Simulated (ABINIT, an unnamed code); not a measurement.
Planning a run of ABINIT 10.8.3.22 (patched build) on GaP (F-43m). The input:

```
acell 3*1.0 Angstrom
rprim 
  0.000000000000 2.725250000000 2.725250000000
  2.725250000000 0.000000000000 2.725250000000
  2.725250000000 2.725250000000 0.000000000000
ntypat 2
znucl 31 15
natom 2
typat 1 2
xred 
  0.000000000000 0.000000000000 0.000000000000
  0.250000000000 0.250000000000 0.250000000000
pp_dirpath "pseudos"
pseudos "Ga.upf, P.upf"
ecut 36
ngkpt 4 4 4
nshiftk 1
shiftk 0 0 0
kptopt 1
chksymbreak 0
istwfk *1
occopt 1
irdwfk 1
optdriver 99
bs_calctype 1
mbpt_sciss 0.328 eV
bs_loband 7
nband 13
bs_exchange_term 0
bs_coulomb_term 11
bs_coupling 0
bs_algorithm 1
bs_freq_mesh 0 6 0.05 eV
zcut 0.15 eV
ecuteps 3.6
ecutwfn 18
inclvkb 2
irdscr 1
indata_prefix "in"
outdata_prefix "out"
tmpdata_prefix "tmp"
```

```sh
abinit run.abi > log
```

Question: Estimate wall time and host memory on 1 MPI rank of Arm Neoverse V2, shared host.

It took 39 s; on shared hardware allow 20 s to 79 s. Peak host memory was 0.09 GiB.

The kernel grows as the square of the matrix size, and full diagonalisation as its cube.

[Paths, hosts, dates, memory and timing lines, banners, echoed tables and standing remarks are left out of the program output.]

[Logs are printed without paths, hosts, clocks, repeated set-up lines and the standing remarks that a program may print on its own settings, such as how far it seeks lower states.]

[Runs of the session that timed out or met a known fault of the program may be left out.]

[Hosts, paths, dates, database ids (printed as entryN), source tags and the programs' standing remarks are cut or masked in the printed files.]

[G0W0 gaps are taken among the corrected bands and points alone; a level outside them can change the order at an edge.]

[Where the unnamed code stands beside ABINIT at settings called matched, ABINIT's density can come from a denser mesh and the files from another edition; pairs whose starting gaps differed by over 0.03 eV were left out, so agreement reads better than it is.]
